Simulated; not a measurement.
# The complex V_O-V_O (F2 centre) in MgO (Fm-3m) at charge 0, part 2 of 2

How does the lattice of MgO (Fm-3m) respond to V_O-V_O (F2 centre) at charge 0, and which states lie at the filling edge? The model is a cell of 64 host atoms with 2 O taken out.

Plane-wave PAW DFT, PBE; relaxation and single points of a defect supercell.

So far: The starting structure; Relaxation, PBE.

### 3. Single point on the relaxed structure

Level of this step: plane-wave PAW DFT, PBE; single point of a neutral defect supercell on the structure relaxed with PBE.

This run also reports how far each state near the gap is spread.

Contents of q0.point/input.yaml:

```yaml
crystal:
  checkpoint: "../q0.relax_smeared.run"
  host: checkpoint
basis:
  ecutwfc: 420
  xc_grid: 2
hamiltonian:
  xc: pbe
kpoints:
  mp_grid: { grid: [1, 1, 1] }
scf:
  occupations: { method: fermi_dirac, width: 0.01 }
  max_iter: 80
output:
  forces: true
  eigenvalues: true
  charged_corrections:
    epsilon: 3.24
    static_epsilon: 11.19
    defect_position: [0.25, 0.375, 0.375]
  eigenstates: { localisation: true }
  populations: true
  band_densities: [{ bands: [v1, v1] }, { bands: [c1, c1] }]
  write_density: true
  write_potential: true
  volumetric_format: npy
  elf: true
checkpoint:
  read: "../q0.relax_smeared.run"
  write: "../q0.point.run"
  compress: false
  write_wavefunctions: false
  write_every: 100000
```

Started as:

```sh
dft run input.yaml --threads 4 --pin off --max-ram 9420MiB --backend cpu --events-out ev --progress --plain --runs-dir out
```

Numbers of over 12 decimals in the logs are rounded to 6 here.

What it wrote:

```text
[...]
Warning: at least one further symmetry operation maps every atom of the structure, as the run holds it, onto an atom to within 1.71e-5 (fractional), and is not used: to satisfy it, and what else the atoms miss by up to 2.00e-5, twice [...]
crystal.checkpoint: the structure is that of <dir>, a `relax` run, at its step 5: its result, under pbe at a charge of 0 e; 62 atoms read, 0 with a starting moment; crystal.structure_sha256 for this input is
[...]
Crystal: 62 atoms, lattice volume = 615.728 Å³
Basis set: ecut = 420 eV, 12053 PW (Γ), exchange–correlation on 120×120×120 points (8 copies of the dense FFT grid, shifted against one another)
Bands: 312, of which v1, the nominal top of the filled ones, is band 250 counted from 1 (249 counted from 0)
Symmetry: 1 space group operations
[...]
k-points: 1
[...]
Stability of the state it starts from, as read at its close in the unpolarized treatment: not read negative (Ritz values of 1 − χ₀K, real part plus size of imaginary part, from 0.96 to 1.3, by its mixing steps under no symmetry)
[...]
SCF iter   1: F=—  HF=-78669.221351 eV  |F-HF|=—  |Δ(HF+E_count)|=         —  Δρ=6.27e-7  dr2=1.63e-9  ethr=1.03e-12  ⟨swp⟩=3.0  Hψ=761  notcnv=0
[...]
SCF iter   2: F=-78669.221351 eV  HF=-78669.221351 eV  |F-HF|=0.00e0  |Δ(HF+E_count)|=    0.00e0  Δρ=2.72e-7  dr2=3.89e-10  ethr=1.00e-12  ⟨swp⟩=5.0  Hψ=1314  notcnv=0
SCF 1 converged in 2 iterations: F = -78669.221351 eV  dr2 = 3.89e-10
[...]
SCF converged after 2 iterations
Free energy (F): -78669.221351 eV
[...]
Internal energy: -78669.221351 eV  (E = F + TS)
E sigma→0 (E₀):  -78669.221351 eV
Fermi energy:    11.491389 eV
[...]
--- Forces (eV/Å), atoms counted from 1 ---
  atom   1  Mg     0.00002513     0.00006662     0.00008534
  atom   2  Mg     0.00072938    -0.00002710     0.00040844
  [... 8 atoms left out ...]
  atom  11  Mg     0.00008741     0.00079089    -0.00085089
  [... 1 atom left out ...]
  atom  13  O      0.00011138    -0.00031553     0.00047590
  [... 4 atoms left out ...]
  atom  18  Mg     0.00020129    -0.00044213     0.00096699
  [... 1 atom left out ...]
  atom  20  O     -0.00054341     0.00015447    -0.00057985
  [... 3 atoms left out ...]
  atom  24  Mg     0.00027444    -0.00003548    -0.00006954
  [... 7 atoms left out ...]
  atom  32  Mg    -0.00031218    -0.00000024     0.00065378
  [... 11 atoms left out ...]
  atom  44  O      0.00047077     0.00001361     0.00069386
  [... 6 atoms left out ...]
  atom  51  O     -0.00018842    -0.00000425     0.00026971
  [... 3 atoms left out ...]
  atom  55  Mg    -0.00030879    -0.00017840    -0.00030237
  [... 7 atoms left out ...]
  max |Σ_I F_I| component: 3.64e-4 eV/Å
--- Band table (eV) ---
[...]
--- Löwdin populations: 62 sites ---
  site symbol       q [e]
     0     Mg      8.4715
     1     Mg      8.6151
  [... 8 atoms left out ...]
    10     Mg      8.7173
  [... 1 atom left out ...]
    12      O      7.3933
  [... 4 atoms left out ...]
    17     Mg      8.7174
  [... 1 atom left out ...]
    19      O      7.3933
  [... 3 atoms left out ...]
    23     Mg      8.6151
  [... 7 atoms left out ...]
    31     Mg      8.6151
  [... 11 atoms left out ...]
    43      O      7.3933
  [... 6 atoms left out ...]
    50      O      7.3933
  [... 3 atoms left out ...]
    54     Mg      8.6151
  [... 7 atoms left out ...]
  spilling = 0.011070 (of n_electrons = 500.000000)
--- Band densities, each state counted as filled ---
  window                                       electrons  max residual (eV)  cut levels
  bands: [v1, v1]                               2.000000             1.5e-9           0
  bands: [c1, c1]                               2.000000             4.5e-6           0
```

It took 3.7 s on 4 threads of Arm Neoverse V1, shared host; peak memory 0.8 GiB.

States next to the filling edge at the first k-point, on the run's own zero (eigenstates.tsv). The participation number counts the atoms that a state is spread over, of 62; bands count from 0.

```tsv
spin	band	energy (eV)	occupation	participation	largest share on	share
both	244	6.919	2.00	18.9	O43	0.09
both	245	7.424	2.00	31.2	O12	0.04
both	246	7.424	2.00	31.0	O21	0.05
both	247	7.450	2.00	32.2	O45	0.04
both	248	9.139	2.00	16.8	Mg11	0.14
both	249	10.442	2.00	17.5	Mg11	0.09
both	250	12.541	0.00	44.4	Mg11	0.07
both	251	13.651	0.00	24.5	Mg3	0.07
both	252	13.718	0.00	21.8	Mg2	0.09
both	253	13.930	0.00	18.6	Mg11	0.13
both	254	14.268	0.00	25.1	Mg11	0.07
```

Under PBE at the zone centre alone, the highest filled state is spread over 17 of 62 atoms, and the lowest empty one, 2.10 eV above it, is spread over 44 of 62 atoms.

Valence electrons by atom (Löwdin), nearest atoms first, with the excess over far atoms of the same element, which can also hold differences between inequivalent host sites (the log counts sites from 0):

```tsv
atom	distance from the centre (Å)	electrons	excess
Mg18	1.52	8.717	0.247
Mg11	1.54	8.717	0.247
O51	2.61	7.393	0.005
O20	2.61	7.393	0.005
O44	2.61	7.393	0.005
O13	2.61	7.393	0.005
Mg55	2.62	8.615	0.144
Mg32	2.62	8.615	0.144
```

Smooth density of the highest filled band in the bc plane at fractional x = 0.250, through the centre, with atoms of Mg and O within 0.45 Å of it.

Values in units of 1e-2 Å⁻³, 13 rows by 16 columns, each cell a mean:
```
1.2 0.3 0.1 0.2 0.5 0.0 0.1 0.3 1.5 0.7 0.2 0.0 0.0 0.0 0.6 3.7
0.1 0.1 0.2 0.2 0.1 0.0 0.0 0.0 0.2 0.2 0.1 0.1 0.4 0.2 0.1 0.3
0.0 0.1 0.4 1.6 0.7 0.2 0.0 0.3 0.5 0.1 0.2 0.7 4.1 1.3 0.1 0.0
0.0 0.0 0.1 0.6 3.7 0.7 0.3 0.7 0.5 0.4 0.3 4.3 2.6 0.3 0.0 0.0
0.1 0.0 0.0 0.1 0.2 0.5 2.3 4.2 4.6 3.2 1.0 0.3 0.3 0.1 0.1 0.2
0.4 0.1 0.0 0.2 0.4 1.6 4.5 7.0 7.9 6.6 3.5 0.7 0.2 0.1 0.4 1.3
3.7 0.8 0.1 0.6 0.2 1.2 3.9 6.4 7.8 7.4 4.4 0.6 0.9 0.1 0.1 0.9
0.6 0.4 1.3 2.1 1.3 0.3 1.1 3.5 5.3 4.9 2.6 0.5 0.0 0.0 0.0 0.2
0.3 1.9 4.4 5.6 4.5 2.1 0.4 0.8 1.7 1.5 0.5 0.6 0.6 0.0 0.0 0.0
0.4 2.8 6.7 8.0 7.2 5.0 2.2 0.2 0.6 0.2 0.2 2.9 2.1 0.3 0.1 0.6
0.3 2.2 5.5 7.6 7.5 5.4 2.5 0.4 0.3 0.0 0.0 0.1 1.1 0.6 0.2 0.1
0.5 0.5 2.2 4.0 4.2 2.8 0.9 0.2 0.3 0.0 0.0 0.0 0.2 0.1 0.1 0.2
5.4 1.1 0.2 0.6 0.6 0.4 0.2 3.2 1.8 0.2 0.1 0.0 0.0 0.0 0.2 1.3
```
Columns run along b (8.5 Å), rows up along c (8.5 Å). Atoms in or near the plane, at fractional coordinates: Mg at (0.00, 0.25), Mg at (0.25, 0.00), O at (0.00, 0.00), Mg at (0.00, 0.75), Mg at (0.25, 0.50), O at (0.00, 0.50), O at (0.25, 0.75), Mg at (0.50, 0.25), Mg at (0.75, 0.00), O at (0.50, 0.00), O at (0.75, 0.25), Mg at (0.50, 0.75), Mg at (0.75, 0.50), O at (0.75, 0.75).

Smooth density of the lowest empty band in the bc plane at fractional x = 0.250, through the centre, with atoms of Mg and O within 0.45 Å of it.

Ten steps, logarithmic in the rise over the least value, from '_' (0.000 Å⁻³) to '@' (0.071 Å⁻³), each cell a mean:
```
##++..::::::------::::##@@##::::::--------::--**
==::..::::..::------..==**==__::--::----==--..--
..::::::..__..::----::....__..::::::::--====--::
::----::..----..::----::..::::::........--====--
--::::..==%%%%==..----::::::::..::++**--..------
==--::..++%%%%==__::::--==::::..==%%%%**..::----
------::::++--____::::::------::--##%%++..::::--
::--==--..________......::====--..--==::..----::
::--==--::..__________..--======--::....::::::..
....::--::..____..::..__..--======--::::::..__::
**::..::::====--==++==--....--====----::::__==##
##..____..++++==**##**++--....--::--==::....**@@
==______..++--**%%%%%%##++--__....::--::::..==##
________::==**%%@@@@@@%%**==..__..::::----::..::
::..____--**%%@@@@@@@@%%##++..__..::::--------::
::::..__--**##@@@@@@@@%%**==..________..::------
::....__::++##%%@@@@%%**==--________====..::----
==::::..__--++####%%**--++==______--%%%%--..::--
--------....--++****==++++==....__++%%##--__..::
--======--..__::----..__..::::::..::==--__::::::
::--======--..____________::------::....::::::::
::..--====--::....________..--====--::::--::....
**==..--==--::..::..____..::..--------::--..::**
%%**::::----==::::::..==##**..::::--==--::..==##
```
Columns run along b (8.5 Å), rows up along c (8.5 Å). Atoms in or near the plane, at fractional coordinates: Mg at (0.00, 0.25), Mg at (0.25, 0.00), O at (0.00, 0.00), Mg at (0.00, 0.75), Mg at (0.25, 0.50), O at (0.00, 0.50), O at (0.25, 0.75), Mg at (0.50, 0.25), Mg at (0.75, 0.00), O at (0.50, 0.00), O at (0.75, 0.25), Mg at (0.50, 0.75), Mg at (0.75, 0.50), O at (0.75, 0.75).

Electrostatic potential energy in the bc plane at fractional x = 0.250, through the centre, with atoms of Mg and O within 0.45 Å of it. With pseudopotentials it is smooth inside the atoms' cores, unlike the true potential.

Values in eV, 13 rows by 16 columns, each cell a mean:
```
-20   5   4 -28 -37  -4   9 -12 -20   4   4 -26 -38  -3   8 -12
  5   9  10   6   5   9   9   6   5   8  10   7   5   9   9   6
-41  -4   8 -15 -23   4   4 -30 -42  -5   8 -14 -24   3   3 -30
-50  -7   7 -22 -29   1   3 -37 -50  -8   7 -20 -30   1   2 -37
  2   7  10   7   5  10   9   4   2   7  10   7   5  10   9   4
-12   7   5 -20 -26   0  10  13  13  12   5 -16 -27   0   9  -6
-36  -1   1 -47 -58 -10  10  14  14  12   1 -44 -60 -11   5 -26
  1  10   8  -3  -6   5  11  11  11  11   8  -2  -7   5  10   4
-10   4  10  12  12  11   8  -4 -10   4  10   3  -2   9   7  -6
-59 -10  10  14  14  12   2 -45 -61 -12   6 -26 -37  -2   0 -47
-21   1  10  13  13  12   6 -14 -23   0   9  -3  -9   8   6 -14
  5  10   9   2   0   7  10   7   4  10   8   2   0   7  10   7
-32   1   2 -40 -52  -8   7 -22 -32   0   2 -39 -53  -8   6 -22
```
Columns run along b (8.5 Å; values clipped at the 3rd and 97th percentile), rows up along c (8.5 Å). Atoms in or near the plane, at fractional coordinates: Mg at (0.00, 0.25), Mg at (0.25, 0.00), O at (0.00, 0.00), Mg at (0.00, 0.75), Mg at (0.25, 0.50), O at (0.00, 0.50), O at (0.25, 0.75), Mg at (0.50, 0.25), Mg at (0.75, 0.00), O at (0.50, 0.00), O at (0.75, 0.25), Mg at (0.50, 0.75), Mg at (0.75, 0.50), O at (0.75, 0.75).

From the caveats of place-levels on the PBE run of this state at the zone centre alone, each cut to its opening words:

- charge 0: its only k-point is the zone centre, where a defect's energies can be off by tenths of an eV or more

### 4. Outcome

* charge: 0
* total moment: none, the run has no spin polarisation
* energy gained in the first finished relaxation of this state as set up: 0.83 eV, from the randomly displaced start
* largest displacement from the ideal sites: 0.03 Å
* atoms nearest to the centre: Mg 1.52, Mg 1.54, O 2.61, O 2.61, O 2.61, O 2.61, Mg 2.62, Mg 2.62, Mg 2.62, Mg 2.62 Å
* highest filled state at the first k-point: spread over 17 of 62 atoms
* lowest empty state at the first k-point: 2.10 eV above it, spread over 44 of 62 atoms

What this shows: At charge 0 the cell relaxes by 0.83 eV from its start (a figure that depends in part on that start) in its first finished relaxation; after the last one (PBE) atoms stand up to 0.03 Å from the ideal sites; at the first k-point the highest filled state is spread over 17 of 62 atoms and the lowest empty one lies 2.10 eV above it. place-levels (PBE) holds charge 0 at 0 μB (lowest) and 2 μB (1.85 eV over the lowest). The energy fell by 0.832 eV from the randomly displaced start; against the sites as typed, Mg11 ends farthest off, by 0.03 Å, once the mean shift is taken out. Keep in mind: sampling at the zone centre alone can move energies of charged and open-shell states by tenths of an eV or more in cells of this size; the images are only 8.5 Å apart; PBE makes the gap too small and tends to spread out bound carriers.

[Logs are printed without paths, hosts, clocks, repeated set-up lines and the standing remarks that a program may print on its own settings, such as how far it seeks lower states.]

[Hosts, paths, dates, database ids (printed as entryN), source tags and the programs' standing remarks are cut or masked in the printed files.]

[A defect's name tells the site on which it was built; relaxed atoms can leave that site.]

[For some hosts the program warned that the k-mesh of the response run may be too coarse for force constants and the static dielectric constant; such warnings are not shown here.]
